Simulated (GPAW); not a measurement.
Two runs on ZrSe2 (P-3m1).

The database entry behind the starting cell differs from later determinations by our own check (c about 0.8 % long), so it need not match the best structure at ambient conditions.

Symmetry: P-3m1, No. 164, trigonal system. The conventional cell has a = 3.798 Å, b = 3.798 Å, c = 6.192 Å, α = 90.00°, β = 90.00°, γ = 120.00°. Nearest to Zr lie 6 Se at 2.68 Å. Nearest to Se lie 3 Zr at 2.68 Å. Farther neighbours and most contacts between anions are not listed.

```xyz
3
Lattice="3.7980 0.0000 0.0000 -1.8990 3.2892 0.0000 0.0000 0.0000 6.1920" Properties=species:S:1:pos:R:3 pbc="T T T"
Zr    0.0000    0.0000    0.0000
Se    0.0000    2.1928    1.5480
Se    1.8990    1.0964    4.6440
```

The cell and positions come from the Crystallography Open Database and are kept as given unless a step says otherwise.

The first (GPAW, G0W0 on LDA, PAW, 6×6×4 mesh, 175 bands, screening to 100 eV, Godby-Needs plasmon pole) moved the gap on the mesh from 0.29 eV to 1.13 eV.

Question: What gap does the second give (GPAW, G0W0 with rALDA vertex on LDA, PAW, 6×6×4 mesh, 81 bands, screening to 60 eV, Godby-Needs plasmon pole)?

1.07 eV, that is −0.06 eV from the first. 

These stock PAW sets were not made for GW; the filled d or f shell of Se lies in the frozen core, which bears on start and correction.

In the G0W0 with rALDA vertex run levels were corrected at 2 k points alone, so a gap called «on the mesh» is the least over those, and an edge elsewhere would be missed.

Measured cost of this study's runs, whether or not they are used above (GPAW, LDA, ZrSe2, 3 atoms, k-mesh 6×6×4, cutoff 450 eV), all on 4 MPI ranks of Arm Neoverse V2, shared host:

| run | bands | screening cutoff | frequencies | wall time |
| --- | --- | --- | --- | --- |
| states at fixed density | 185 | – | – | 28 s |
| GW | 175 | 100 eV | plasmon pole | 10 min |
| GW | 81 | 60 eV | plasmon pole | 2.3 min |

Each time is that of one step. Some steps read the files of earlier runs, which need not all be listed here.

[Paths, hosts, dates, memory and timing lines, banners, echoed tables and standing remarks are left out of the program output.]

[Logs are printed without paths, hosts, clocks, repeated set-up lines and the standing remarks that a program may print on its own settings, such as how far it seeks lower states.]

[Runs of the session that timed out or met a known fault of the program may be left out.]

[Hosts, paths, dates, database ids (printed as entryN), source tags and the programs' standing remarks are cut or masked in the printed files.]
